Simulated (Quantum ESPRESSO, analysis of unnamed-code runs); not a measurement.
Computed results, one entry a study.

```
Migration in LaOF (R-3m): F_i by the interstitialcy path, charge −1 (Quantum ESP
1.0
    -4.01516    6.95447    0.00000
   -12.04549    0.00000    0.00000
    -2.00758    1.15908    6.68775
La O F
12 12 13
Direct
  0.13170 0.08537 0.23945
  0.36881 0.24765 0.76144
  0.13521 0.40960 0.22858
  0.37068 0.58027 0.77662
  0.12983 0.75270 0.22374
  0.36505 0.92364 0.77181
  0.62001 0.08869 0.22771
  0.88067 0.24443 0.77272
  0.63101 0.41844 0.22057
  0.86971 0.58339 0.77555
  0.63044 0.74969 0.22491
  0.86939 0.91456 0.77984
  0.18562 0.12168 0.89286
  0.31514 0.21146 0.10820
  0.18984 0.45809 0.86776
  0.30783 0.54220 0.13012
  0.19274 0.79071 0.87024
  0.31017 0.87505 0.13285
  0.69113 0.12504 0.86871
  0.80939 0.20807 0.13172
  0.69084 0.45688 0.86829
  0.81408 0.54112 0.12949
  0.68585 0.79206 0.87089
  0.80956 0.87618 0.13213
  0.05548 0.03561 0.62177
  0.44478 0.29736 0.37890
  0.25024 0.16616 0.50089
  0.43633 0.62302 0.38726
  0.06401 0.71007 0.61312
  0.44762 0.94437 0.38360
  0.58200 0.03574 0.61705
  0.91846 0.29727 0.38353
  0.56292 0.37672 0.61488
  0.93619 0.62477 0.38591
  0.56463 0.70800 0.61407
  0.93747 0.95642 0.38548
  0.05303 0.38860 0.61685
# method: Quantum ESPRESSO plane-wave DFT, PBEsol, GBRV 1.5 PBEsol potentials; relaxation of all atoms of a defect supercell at fixed charge in a uniform background (and 1 further level or step)
# program: Quantum ESPRESSO 7.5
# settings of one run: twin task dn-57b1b803daae4372, cutoff 544.228 eV, 152 bands, valence O: 6.0, La: 11.0, F: 7.0 e, potential kinds O: us, La: us, F: us, k points zone centre
# cost: 3 runs, 23 min in all on 8 MPI ranks of Arm Neoverse V2, shared host (the runs of this entry)
# notes: The cell carries charge −1 in a uniform background. The program’s warnings: negative rho. What this leaves open: sampling at the zone centre alone can move energies of charged and open-shell states by tenths of an eV or more in cells of this size; periodic copies of the defect are only 7.1 Å apart; spin–orbit coupling, which can matter with heavy atoms, is left out.
# barrier forward: 0.37 eV
# barrier backward: 0.37 eV
# end less start: 0.00 eV
# hop length: 2.38 Å
# band iterations, as the log counts them: 15
```

[Logs are printed without paths, hosts, clocks, repeated set-up lines and the standing remarks that a program may print on its own settings, such as how far it seeks lower states.]

[Hosts, paths, dates, database ids (printed as entryN), source tags and the programs' standing remarks are cut or masked in the printed files.]
